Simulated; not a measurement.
# S_i (6-fold void) in MgS (F-43m), charge +1

One charge state (+1) of a self-interstitial in MgS (F-43m), run in a cell of 54 host atoms with 1 S put in.

Program: an electronic-structure code. Level of theory: plane-wave PAW DFT, r2SCAN; relaxation and single points of a defect supercell at fixed charge in a uniform background. Results are calculated unless marked as measured.

### 1. The structure

The cell holds 55 atoms: 27 Mg and 28 S. Cell: a = 12.014 Å, b = 12.014 Å, c = 12.014 Å, α = 60.0°, β = 60.0°, γ = 60.0°. It derives from MgS (space group F-43m). Nearest the centre at fractional (0.708, 0.208, 0.208): S55 at 0.00 Å, S38 at 2.35 Å, Mg39 at 2.35 Å, Mg43 at 2.35 Å, S44 at 2.35 Å, S40 at 2.35 Å, Mg45 at 2.35 Å, S26 at 3.68 Å. The cell carries charge +1.

Coordinates:

```xyz
55
Lattice="0.0000 8.4952 8.4952 8.4952 0.0000 8.4952 8.4952 8.4952 0.0000" Properties=species:S:1:pos:R:3 pbc="T T T"
Mg    0.0000    0.0000    0.0000
S     1.4159    1.4159    1.4159
Mg    2.8317    2.8317    0.0000
S     4.2476    4.2476    1.4159
Mg    5.6634    5.6634    0.0000
S     7.0793    7.0793    1.4159
Mg    2.8317    0.0000    2.8317
S     4.2476    1.4159    4.2476
Mg    5.6634    2.8317    2.8317
S     7.0793    4.2476    4.2476
Mg    8.4952    5.6634    2.8317
S     9.9110    7.0793    4.2476
Mg    5.6634    0.0000    5.6634
S     7.0793    1.4159    7.0793
Mg    8.4952    2.8317    5.6634
S     9.9110    4.2476    7.0793
Mg   11.3269    5.6634    5.6634
S    12.7427    7.0793    7.0793
Mg    0.0000    2.8317    2.8317
S     1.4159    4.2476    4.2476
Mg    2.8317    5.6634    2.8317
S     4.2476    7.0793    4.2476
Mg    5.6634    8.4952    2.8317
S     7.0793    9.9110    4.2476
Mg    2.8317    2.8317    5.6634
S     4.2476    4.2476    7.0793
Mg    5.6634    5.6634    5.6634
S     7.0793    7.0793    7.0793
Mg    8.4952    8.4952    5.6634
S     9.9110    9.9110    7.0793
Mg    5.6634    2.8317    8.4952
S     7.0793    4.2476    9.9110
Mg    8.4952    5.6634    8.4952
S     9.9110    7.0793    9.9110
Mg   11.3269    8.4952    8.4952
S    12.7427    9.9110    9.9110
Mg    0.0000    5.6634    5.6634
S     1.4159    7.0793    7.0793
Mg    2.8317    8.4952    5.6634
S     4.2476    9.9110    7.0793
Mg    5.6634   11.3269    5.6634
S     7.0793   12.7427    7.0793
Mg    2.8317    5.6634    8.4952
S     4.2476    7.0793    9.9110
Mg    5.6634    8.4952    8.4952
S     7.0793    9.9110    9.9110
Mg    8.4952   11.3269    8.4952
S     9.9110   12.7427    9.9110
Mg    5.6634    5.6634   11.3269
S     7.0793    7.0793   12.7427
Mg    8.4952    8.4952   11.3269
S     9.9110    9.9110   12.7427
Mg   11.3269   11.3269   11.3269
S    12.7427   12.7427   12.7427
S     3.5396    7.7872    7.7872
```

Screening for the image-charge correction: ε∞ = 4.14, ε0 = 6.73, computed on the host (DFPT, PBEsol, on the r2SCAN cell), and a cell off the functional's own equilibrium shifts the ionic part.

The cell's shortest repeat is 12.0 Å.

The total moment is held at 1 μB.

### 2. Relaxing the atoms, r2SCAN

Random displacements of about 0.05 Å break the site symmetry at the start, so that the relaxation can reach a distorted minimum if there is one. Forces are taken at one point at (¼, ¼, ¼). The cell holds 1 electron fewer than the neutral one, with a uniform background that keeps it neutral on the whole. The electron count is odd, so at least one spin is unpaired; this run locks the moment at 1 μB.

File qp1_M1.relax/input.yaml:

```yaml
crystal:
  lattice:
    - [0.0, 2.83172021, 2.83172021]
    - [2.83172021, 0.0, 2.83172021]
    - [2.83172021, 2.83172021, 0.0]
  atoms:
    - { symbol: Mg, position: [0.0, 0.0, 0.0] }
    - { symbol: S, position: [0.25, 0.25, 0.25] }
  supercell: [3, 3, 3]
  defects:
    - { interstitial: { symbol: S, position: [0.708333, 0.208333, 0.208333] } }
total_charge: 1
basis:
  ecutwfc: 500
  xc_grid: 2
hamiltonian:
  xc: r2scan
  pseudopotentials: { kind: paw, paw: { folder: soft_1 } }
kpoints:
  mp_grid: { grid: [1, 1, 1], shift: [0.25, 0.25, 0.25] }
magnetization:
  spin_polarized: true
  initial_magnetization: 1
  spin_locking: { lock_magnetization: hard }
scf:
  occupations: { method: fixed }
  max_iter: 60
output:
  forces: true
  charged_corrections: { epsilon: 4.14, static_epsilon: 6.73 }
relax:
  f_tol: 0.02
  max_steps: 80
  random_displacement: { amplitude: 0.05, seed: 431 }
checkpoint:
  write: "../qp1_M1.relax.run"
  compress: false
  write_wavefunctions: true
  write_every: 100000
```

Launch:

```console
dft run input.yaml --threads 4 --pin off --max-ram 15073MiB --backend cpu --events-out ev --progress --plain --runs-dir out
```

Numbers of over 12 decimals in the logs are rounded to 6 here.

Log:

```text
[... repeated set-up lines and file paths are left out, and long positions are rounded to six places ...]
Warning: This run holds its total moment fixed (magnetization.spin_locking.lock_magnetization: hard) and mixes its density by anderson or broyden (scf.mixing.algorithm, typed or taken by auto). [...]
Engine: dft, aarch64-unknown-linux-gnu
Pseudopotentials: kind: paw
Pseudopotential: Mg, paw, valence charge 10, recommended cutoff 500 eV (meta_gga), soft_1/Mg.paw
Pseudopotential: S, paw, valence charge 6, recommended cutoff 500 eV (meta_gga), soft_1/S.paw
Functional definition: r2SCAN
  parameter k0 = 0.174
  parameter k1 = 0.065
  parameter a1 = 4.9479
  exchange = r2scan_x(k0 = k0, k1 = k1, a1 = a1)
  correlation = r2scan_c
Crystal: 55 atoms, lattice volume = 1226.153 Å³
Basis set: ecut = 500 eV, 30923 PW (Γ), exchange–correlation on 180×180×180 points (8 copies of the dense FFT grid, shifted against one another)
Bands: 274, of which v1, the nominal top of the filled ones, is band 219 counted from 1 (218 counted from 0)
Symmetry: 1 space group operations
k-points: 1
Non-local potential: Mg, projectors of the file, l = 0: 3, l = 1: 2, l = 2: 1
Non-local potential: S, projectors of the file, l = 0: 2, l = 1: 2, l = 2: 1
PAW form: soft (Blöchl's): semilocal exchange-correlation on the pseudo side does not see the compensation charge
PAW frozen core: Mg, regenerated for the run's functional (the file was generated under x = pbe(κ = 0.804, μ = 0.219515), c = pbe(β = 0.066725))
PAW frozen core: S, regenerated for the run's functional (the file was generated under x = pbe(κ = 0.804, μ = 0.219515), c = pbe(β = 0.066725))
PAW one-centre angular grid: Mg, 302 points (default); XC on 224 Gauss nodes
PAW one-centre angular grid: S, 302 points (default); XC on 160 Gauss nodes
Initial density: superposition of atomic densities (chi_scale 0.1, normalization cell, long waves kept (reshape's long-wave potential 0.16 eV rms))
Starting moments: Σ|m| = 1 μB on 55 of 55 sites
Initial wavefunctions: pseudopotential atomic-orbital guess
Functional: x = r2scan, c = r2scan; τ floored in thin density (d = 2e-4 eV/Å³)
SCF iter   1: F=—  HF=-77461.526158 eV  |F-HF|=—  |Δ(HF+E_count)|=         —  Δρ=2.39e-2 (↑2.15e-2 ↓2.39e-2)  dr2=2.51e1  dr2_τ=1.14e-1  dr2_m=1.12e-1  M=1.000 μB ∫|m|=1.042 μB  β_m=1.20  ethr=3.10e-3  ⟨swp⟩=5.0  Hψ=1640  notcnv=0  defer=106
preconditioner: auto → Resta (q_TF=auto, 2.297 Å⁻¹)  ε∞=3.2  [insulator: Δε(μ)=0.113 eV  Ē_g=10.680 eV  n_scr=258 (ndim 8)  ℏωp=15.7 eV  f_vac=0.000  ε∞_Penn≈3.2]
spin=Collinear: Resta preconditioning applied to the charge; magnetization (m = ρ↑ − ρ↓) channel mixes plain (no charge-response kernel on spin).
SCF iter   2: F=—  HF=-77460.731722 eV  |F-HF|=—  |Δ(HF+E_count)|=   7.94e-1  Δρ=1.57e-2 (↑1.57e-2 ↓1.54e-2)  dr2=1.20e1  dr2_τ=3.58e-2  dr2_m=2.64e-3  M=1.000 μB ∫|m|=1.168 μB  β_m=1.20  ethr=3.10e-3  ⟨swp⟩=3.0  Hψ=786  notcnv=0  defer=107  κ⁻¹=1.0e0(r=1)
SCF iter   3: F=—  HF=-77461.556588 eV  |F-HF|=—  |Δ(HF+E_count)|=   8.25e-1  Δρ=5.00e-3 (↑4.70e-3 ↓5.00e-3)  dr2=1.34e0  dr2_τ=6.92e-3  dr2_m=7.11e-3  M=1.000 μB ∫|m|=1.313 μB  β_m=1.20  ethr=2.74e-3  ⟨swp⟩=3.0  Hψ=883  notcnv=0  defer=107  κ⁻¹=2.8e-2(r=2)
SCF iter   4: F=—  HF=-77462.014793 eV  |F-HF|=—  |Δ(HF+E_count)|=   4.58e-1  Δρ=2.77e-3 (↑2.64e-3 ↓2.77e-3)  dr2=3.80e-1  dr2_τ=1.79e-3  dr2_m=3.54e-3  M=1.000 μB ∫|m|=1.293 μB  β_m=1.20  ethr=3.07e-4  ⟨swp⟩=3.0  Hψ=812  notcnv=0  defer=107  κ⁻¹=1.4e-2(r=3)
SCF iter   5: F=—  HF=-77462.088917 eV  |F-HF|=—  |Δ(HF+E_count)|=   7.41e-2  Δρ=1.22e-3 (↑1.22e-3 ↓1.03e-3)  dr2=5.94e-2  dr2_τ=3.06e-4  dr2_m=1.15e-3  M=1.000 μB ∫|m|=1.283 μB  β_m=1.20  ethr=8.69e-5  ⟨swp⟩=4.0  Hψ=677  notcnv=0  defer=107  κ⁻¹=2.3e-3(r=4)
SCF iter   6: F=—  HF=-77462.095965 eV  |F-HF|=—  |Δ(HF+E_count)|=   7.05e-3  Δρ=8.19e-4 (↑7.02e-4 ↓8.19e-4)  dr2=2.22e-2  dr2_τ=9.04e-5  dr2_m=1.73e-4  M=1.000 μB ∫|m|=1.285 μB  β_m=1.20  ethr=1.36e-5  ⟨swp⟩=3.0  Hψ=744  notcnv=0  defer=107  κ⁻¹=9.9e-4(r=5)
SCF iter   7: F=—  HF=-77462.102069 eV  |F-HF|=—  |Δ(HF+E_count)|=   6.10e-3  Δρ=3.75e-4 (↑3.75e-4 ↓2.55e-4)  dr2=3.27e-3  dr2_τ=4.49e-5  dr2_m=5.06e-4  M=1.000 μB ∫|m|=1.278 μB  β_m=1.20  ethr=5.07e-6  ⟨swp⟩=3.0  Hψ=779  notcnv=0  defer=107  κ⁻¹=1.4e-4(r=6)
SCF iter   8: F=—  HF=-77462.104926 eV  |F-HF|=—  |Δ(HF+E_count)|=   2.86e-3  Δρ=4.44e-4 (↑4.44e-4 ↓1.85e-4)  dr2=3.80e-3  dr2_τ=3.17e-5  dr2_m=4.57e-4  M=1.000 μB ∫|m|=1.277 μB  β_m=1.20  ethr=7.47e-7  ⟨swp⟩=3.0  Hψ=917  notcnv=0  defer=107  κ⁻¹=4.2e-5(r=7)
SCF iter   9: F=—  HF=-77462.105120 eV  |F-HF|=—  |Δ(HF+E_count)|=   1.94e-4  Δρ=4.40e-4 (↑4.40e-4 ↓1.82e-4)  dr2=3.80e-3  dr2_τ=3.01e-5  dr2_m=4.30e-4  M=1.000 μB ∫|m|=1.277 μB  β_m=1.20  ethr=7.47e-7  ⟨swp⟩=1.5  Hψ=447  notcnv=0  defer=107  κ⁻¹=1.3e-7(r=8)
SCF iter  10: F=—  HF=-77462.106258 eV  |F-HF|=—  |Δ(HF+E_count)|=   1.14e-3  Δρ=1.94e-4 (↑1.94e-4 ↓1.47e-4)  dr2=1.03e-3  dr2_τ=9.96e-6  dr2_m=4.90e-5  M=1.000 μB ∫|m|=1.283 μB  β_m=1.20  ethr=7.47e-7  ⟨swp⟩=3.0  Hψ=1051  notcnv=0  defer=107  κ⁻¹=9.3e-8(r=8)
SCF iter  11: F=—  HF=-77462.106781 eV  |F-HF|=—  |Δ(HF+E_count)|=   5.23e-4  Δρ=1.14e-4 (↑1.14e-4 ↓7.76e-5)  dr2=2.77e-4  dr2_τ=3.59e-6  dr2_m=4.56e-5  M=1.000 μB ∫|m|=1.286 μB  β_m=1.20  ethr=2.35e-7  ⟨swp⟩=3.5  Hψ=1080  notcnv=0  defer=107  κ⁻¹=1.5e-6(r=8)
SCF iter  12: F=—  HF=-77462.107069 eV  |F-HF|=—  |Δ(HF+E_count)|=   2.88e-4  Δρ=5.61e-5 (↑5.61e-5 ↓4.15e-5)  dr2=7.12e-5  dr2_τ=8.62e-7  dr2_m=1.07e-5  M=1.000 μB ∫|m|=1.282 μB  β_m=1.20  ethr=6.34e-8  ⟨swp⟩=3.5  Hψ=970  notcnv=0  defer=107  κ⁻¹=3.7e-6(r=8)
SCF iter  13: F=—  HF=-77462.107150 eV  |F-HF|=—  |Δ(HF+E_count)|=   8.07e-5  Δρ=2.76e-5 (↑2.76e-5 ↓1.94e-5)  dr2=2.01e-5  dr2_τ=1.78e-7  dr2_m=1.73e-6  M=1.000 μB ∫|m|=1.282 μB  β_m=1.20  ethr=1.63e-8  ⟨swp⟩=3.5  Hψ=1048  notcnv=0  defer=107  κ⁻¹=4.3e-5(r=8)
SCF iter  14: F=—  HF=-77462.107160 eV  |F-HF|=—  |Δ(HF+E_count)|=   1.06e-5  Δρ=1.11e-5 (↑1.11e-5 ↓9.79e-6)  dr2=4.13e-6  dr2_τ=3.74e-8  dr2_m=1.72e-7  M=1.000 μB ∫|m|=1.282 μB  β_m=1.20  ethr=2.29e-9  ⟨swp⟩=5.0  Hψ=1841  notcnv=0  κ⁻¹=5.3e-5(r=8)
SCF iter  15: F=-77462.107164 eV  HF=-77462.107163 eV  |F-HF|=6.83e-7  |Δ(HF+E_count)|=   2.90e-6  Δρ=5.36e-6 (↑4.49e-6 ↓5.36e-6)  dr2=9.89e-7  dr2_τ=9.44e-9  dr2_m=3.99e-8  M=1.000 μB ∫|m|=1.282 μB  ethr=9.45e-10  ⟨swp⟩=4.0  Hψ=1435  notcnv=0
SCF 1 converged in 15 iterations: F = -77462.107164 eV  dr2 = 9.89e-7
  greatest PAW one-centre occupation: 1.000 electrons in one spin orbital (limit 2), on the Mg atom at site 38 (counted from 0), in its partial waves of l = 0
[...]
SCF iter   5: F=—  HF=-77465.675392 eV  |F-HF|=—  |Δ(HF+E_count)|=   5.78e-4  Δρ=1.18e-5 (↑1.18e-5 ↓1.12e-5)  dr2=4.94e-6  dr2_τ=5.83e-8  dr2_m=4.82e-7  M=1.000 μB ∫|m|=1.162 μB  β_m=1.20  ethr=9.73e-9  ⟨swp⟩=2.5  Hψ=966  notcnv=0  defer=100  κ⁻¹=2.3e-3(r=4)
SCF iter   6: F=—  HF=-77465.675396 eV  |F-HF|=—  |Δ(HF+E_count)|=   3.25e-6  Δρ=7.47e-6 (↑5.47e-6 ↓7.47e-6)  dr2=2.14e-6  dr2_τ=1.21e-8  dr2_m=5.04e-8  M=1.000 μB ∫|m|=1.162 μB  β_m=1.20  ethr=1.13e-9  ⟨swp⟩=3.0  Hψ=780  notcnv=0  defer=100  κ⁻¹=9.3e-4(r=5)
SCF iter   7: F=—  HF=-77465.675396 eV  |F-HF|=—  |Δ(HF+E_count)|=   4.98e-7  Δρ=4.65e-6 (↑4.65e-6 ↓4.42e-6)  dr2=8.83e-7  dr2_τ=5.54e-9  dr2_m=1.50e-8  M=1.000 μB ∫|m|=1.162 μB  β_m=1.20  ethr=4.91e-10  ⟨swp⟩=2.5  Hψ=750  notcnv=0  defer=100  κ⁻¹=2.9e-4(r=6)
SCF iter   8: F=—  HF=-77465.675396 eV  |F-HF|=—  |Δ(HF+E_count)|=   2.47e-7  Δρ=1.97e-6 (↑1.97e-6 ↓1.63e-6)  dr2=1.56e-7  dr2_τ=6.85e-10  dr2_m=2.43e-9  M=1.000 μB ∫|m|=1.162 μB  β_m=1.20  ethr=2.02e-10  ⟨swp⟩=2.0  Hψ=825  notcnv=0  defer=100  κ⁻¹=3.7e-5(r=7)
SCF iter   9: F=—  HF=-77465.675396 eV  |F-HF|=—  |Δ(HF+E_count)|=   3.71e-8  Δρ=8.98e-7 (↑6.86e-7 ↓8.98e-7)  dr2=1.84e-8  dr2_τ=1.49e-10  dr2_m=2.92e-9  M=1.000 μB ∫|m|=1.162 μB  β_m=1.20  ethr=2.29e-11  ⟨swp⟩=4.0  Hψ=1597  notcnv=0  κ⁻¹=1.4e-5(r=8)
SCF iter  10: F=—  HF=-77465.675396 eV  |F-HF|=—  |Δ(HF+E_count)|=   2.09e-8  Δρ=9.72e-7 (↑4.48e-7 ↓9.72e-7)  dr2=1.57e-8  dr2_τ=6.07e-11  dr2_m=1.59e-9  M=1.000 μB ∫|m|=1.162 μB  β_m=1.20  ethr=4.21e-12  ⟨swp⟩=4.0  Hψ=1249  notcnv=0  κ⁻¹=5.7e-6(r=8)
SCF iter  11: F=—  HF=-77465.675397 eV  |F-HF|=—  |Δ(HF+E_count)|=   4.85e-9  Δρ=7.33e-7 (↑3.98e-7 ↓7.33e-7)  dr2=1.13e-8  dr2_τ=4.08e-11  dr2_m=5.99e-10  M=1.000 μB ∫|m|=1.162 μB  β_m=1.20  ethr=3.60e-12  ⟨swp⟩=3.0  Hψ=1213  notcnv=0  κ⁻¹=6.5e-6(r=8)
SCF iter  12: F=-77465.675397 eV  HF=-77465.675397 eV  |F-HF|=9.31e-10  |Δ(HF+E_count)|=   3.16e-9  Δρ=2.39e-7 (↑2.10e-7 ↓2.39e-7)  dr2=1.68e-9  dr2_τ=1.45e-11  dr2_m=2.31e-10  M=1.000 μB ∫|m|=1.162 μB  ethr=2.58e-12  ⟨swp⟩=4.0  Hψ=1328  notcnv=0
SCF 14 converged in 12 iterations: F = -77465.675397 eV  dr2 = 1.68e-9
relax step  14: F+E_penalty+E_count = -77465.67539650 eV  Δ(F+E_penalty+E_count) = -4.067e-4 eV  max|allowed force component| = 9.440e-3 eV/Å  Δτ_max = 0.0064 Å  (12 SCF iters, accepted)
NSCF: frozen V_eff on 1 k-points
the band table was solved once a step of the walk had ended and its energy, with any forces and stress, was formed, with the checks that follow a solve (2655 applications of the Hamiltonian). They found nothing against the state; [...]
iter 1 solved again at ethr=1.00e-12 eV; its pass at ethr=3.10e-3 eV (dr2=1.72e-9 eV) is discarded
SCF iter   1: F=—  HF=-77465.675397 eV  |F-HF|=—  |Δ(HF+E_count)|=         —  Δρ=2.38e-7 (↑2.10e-7 ↓2.38e-7)  dr2=1.68e-9  dr2_τ=1.45e-11  dr2_m=2.30e-10  M=1.000 μB ∫|m|=1.162 μB  β_m=1.20  ethr=1.00e-12  ⟨swp⟩=2.0  Hψ=1730  notcnv=0
SCF iter   2: F=-77465.675397 eV  HF=-77465.675397 eV  |F-HF|=4.95e-10  |Δ(HF+E_count)|=   1.28e-9  Δρ=2.55e-7 (↑1.27e-7 ↓2.55e-7)  dr2=1.28e-9  dr2_τ=5.99e-12  dr2_m=1.26e-10  M=1.000 μB ∫|m|=1.162 μB  ethr=1.00e-12  ⟨swp⟩=3.0  Hψ=1134  notcnv=0
SCF 15 converged in 2 iterations: F = -77465.675397 eV  dr2 = 1.28e-9
NSCF: frozen V_eff on 1 k-points
the band table was solved once a step of the walk had ended and its energy, with any forces and stress, was formed, with the checks that follow a solve (1828 applications of the Hamiltonian). They found nothing against the state; [...]
SCF converged after 2 iterations
Stability not checked: this state was not tested for a lower state beside it, because the mixer in use, unlike msr1, does not test its closes by its own steps (another_mixer; see scf.mixing.algorithm and scf.lower_state_search)
Magnetization: 1.0000 μB (219.0000 up, 218.0000 down)
Absolute magnetization: 1.1584 μB (∫|ρ↑−ρ↓|, with the PAW one-centre terms)
Spin contamination: 0.0048 ħ² per cell (⟨S²⟩ above its minimum at these occupations)
Per-site moments (μB) at R_I (Å): [(-0.00021485, 1.005358), (-4.718030075348214e-5, 0.989267), (-0.000809252, 1.001247), [... 52 left out ...]
Free energy (F): -77465.675397 eV
Harris-Foulkes:  -77465.675397 eV  (|F-HF|=4.95e-10)
Internal energy: -77465.675397 eV  (E = F + TS)
E sigma→0 (E₀):  -77465.675397 eV
Fermi energy:    3.270812 (↑ 3.158001, ↓ 3.270812) eV
--- Per-component energies (eV) ---
  E_band       = -10418.230227
  E_kinetic    = 4877.388380
  E_local      = -53561.212264  (includes V_loc(G=0)·N_el)
  E_nonlocal   = 6224.968697
  E_hartree    = 18617.896163
  E_xc         = -3050.748968
  E_vxc        = -3498.263368  (∫ρ·V_xc dr)
  E_paw        = -25509.675515  (= ΣΔE_a)
  E_vpaw       = -1878.979664  (= ΣTr[D̂ρ^β])
  E_aug_tail   = -0.000544  (compensation charges beyond the density's cutoff)
  E_vtau       = 182.076228  (kinetic-family band-sum trace: ∫τ·v_τ [+ j·A + Jᵃ·Aᵃ] dr)
  E_ewald      = -25060.510261
  E_core_change = -3.781086  (= ΣΔE_core)
  E_smearing   = -0.000000  (= −TS)
  E_closure    = -0.000000  (closes the sum)
  E_deformation_potential = 10.633752  (in the stress; not in F)
  Σ components = -77465.675397   (vs F -77465.675397, Δ=0.00e0)
--- Forces (eV/Å), atoms counted from 1 ---
  atom   1  Mg    -0.00056902    -0.00006046     0.00122676
  atom   2  S     -0.00118203    -0.00004810     0.00267411
  [... 19 atoms left out ...]
  atom  22  S      0.00065105    -0.00115188    -0.00123455
  [... 3 atoms left out ...]
  atom  26  S      0.00039696    -0.00063673     0.00034528
  [... 11 atoms left out ...]
  atom  38  S     -0.00143761    -0.00211868    -0.00106462
  atom  39  Mg    -0.00052026     0.00012036     0.00223392
  atom  40  S     -0.00135329     0.00279233     0.00110828
  [... 2 atoms left out ...]
  atom  43  Mg     0.00058817    -0.00117306    -0.00089267
  atom  44  S      0.00026878    -0.00001718     0.00026780
  atom  45  Mg    -0.00000298     0.00409368    -0.00135255
  [... 9 atoms left out ...]
  atom  55  S      0.00164882     0.00271549    -0.00955576
  max |Σ_I F_I| component: 1.77e-2 eV/Å
--- Charged-cell corrections in eV (Makov–Payne, q = +1.000 e, ε = 6.730) ---
  F (periodic)     = -77465.675397  (uncorrected; the corrections below are reported, never added to it)
  E_corr1          = +0.288690  (monopole, q²α_M/2εL)
  F Makov-Payne    = -77465.386707  (F + E_corr1; no measured alignment; for a localised charge, not one spread in a band: unchecked)
  no potential alignment in this run, which stands beside a crystal: run the host's input off dft write-host-input, and read the two finished runs by dft place-levels (neither reads a slab, a wire or a sheet, whose cell leaves a vacuum)
--- Band table (eV) ---
  k-point 0 ↑: bands = ["-74.0064", "-73.7200", "-73.6913", "-73.6912", [... 266 left out ...] "11.1783", "11.2901", "11.3421", "11.4031"]
  k-point 0 ↓: bands = ["-74.0082", "-73.7204", "-73.6903", "-73.6902", [... 266 left out ...] "11.2025", "11.3048", "11.3660", "11.4183"]
--- Relaxed structure (14 steps of the walk, 12 accepted, 0 SCFs on fresh bases) ---
  F+E_penalty+E_count = -77465.67539650 eV   max|allowed force component| = 9.440e-3 eV/Å
  atoms:
    - { symbol: Mg, position: [0.004659, -0.000616, -0.007244] }
    - { symbol: S, position: [0.089199, 0.083232, 0.073409] }
    [... 19 atoms left out ...]
    - { symbol: S, position: [0.412038, 0.086752, 0.415399] }
    [... 3 atoms left out ...]
    - { symbol: S, position: [0.416272, 0.419228, 0.080837] }
    [... 11 atoms left out ...]
    - { symbol: S, position: [0.752598, 0.087491, 0.078226] }
    - { symbol: Mg, position: [0.655233, -0.004771, 0.324525] }
    - { symbol: S, position: [0.767243, -0.017020, 0.479080] }
    [... 2 atoms left out ...]
    - { symbol: Mg, position: [0.664317, 0.339222, -0.005165] }
    - { symbol: S, position: [0.751968, 0.425348, 0.072155] }
    - { symbol: Mg, position: [0.642379, 0.386120, 0.316476] }
    [... 9 atoms left out ...]
    - { symbol: S, position: [0.767453, 0.153098, 0.309261] }
```

It took 18 min on 4 threads of Arm Neoverse V1, shared host; peak memory 5 GiB; 70 min of CPU time.

The steps of the relaxation:

| step | energy less that of the first step (eV) | largest force component (eV/Å) |
| --- | --- | --- |
| 1 | 0.0000 | 2.6555 |
| 2 | -1.8809 | 2.0251 |
| 3 | -2.4642 | 1.4312 |
| 4 | -2.7718 | 0.8317 |
| 5 | -3.0231 | 0.6001 |
| 6 | -3.2831 | 0.3339 |
| 7 | -3.4214 | 0.2677 |
| 8 | -3.5067 | 0.1735 |
| 9 | -3.5443 | 0.4383 |
| 10 | -3.5626 | 0.0637 |
| 11 | -3.5519 | 0.1307 |
| 12 | -3.5678 | 0.0317 |
| 13 | -3.5676 | 0.0259 |
| 14 | -3.5682 | 0.0094 |

Relaxation steps 11, 13 were tried and not accepted.

The atoms that moved most (Å, from the sites as typed, ahead of the random displacement, the mean shift of all atoms taken out):

| atom | dx | dy | dz | length |
| --- | --- | --- | --- | --- |
| S55 | 0.386 | 1.356 | 0.038 | 1.411 |
| S40 | -0.325 | 0.673 | -0.701 | 1.025 |
| Mg45 | 0.303 | -0.353 | 0.247 | 0.527 |
| Mg41 | 0.297 | 0.189 | -0.284 | 0.453 |
| Mg39 | -0.118 | -0.175 | -0.132 | 0.249 |
| Mg3 | -0.179 | 0.017 | 0.064 | 0.191 |
| S44 | -0.024 | -0.082 | 0.096 | 0.128 |
| S28 | 0.063 | -0.093 | -0.034 | 0.117 |

The largest force component ends at 0.0094 eV/Å, within the tolerance of 0.02 eV/Å. The energy fell by 3.57 eV, counted from the randomly displaced start.

Neighbours of S55 at the end:

| atom | distance (Å) |
| --- | --- |
| S40 | 2.042 |
| Mg45 | 2.451 |
| Mg3 | 2.646 |
| Mg39 | 2.722 |
| S44 | 3.074 |
| S38 | 3.344 |
| S2 | 3.443 |
| Mg7 | 3.772 |
| Mg43 | 3.777 |

Among the atoms that came to bonding distance: S40–S55 2.04 Å (from 2.35).

(Continued in part 2 of 2.)

[Logs are printed without paths, hosts, clocks, repeated set-up lines and the standing remarks that a program may print on its own settings, such as how far it seeks lower states.]

[Hosts, paths, dates, database ids (printed as entryN), source tags and the programs' standing remarks are cut or masked in the printed files.]

[A defect's name tells the site on which it was built; relaxed atoms can leave that site.]

[For some hosts the program warned that the k-mesh of the response run may be too coarse for force constants and the static dielectric constant; such warnings are not shown here.]
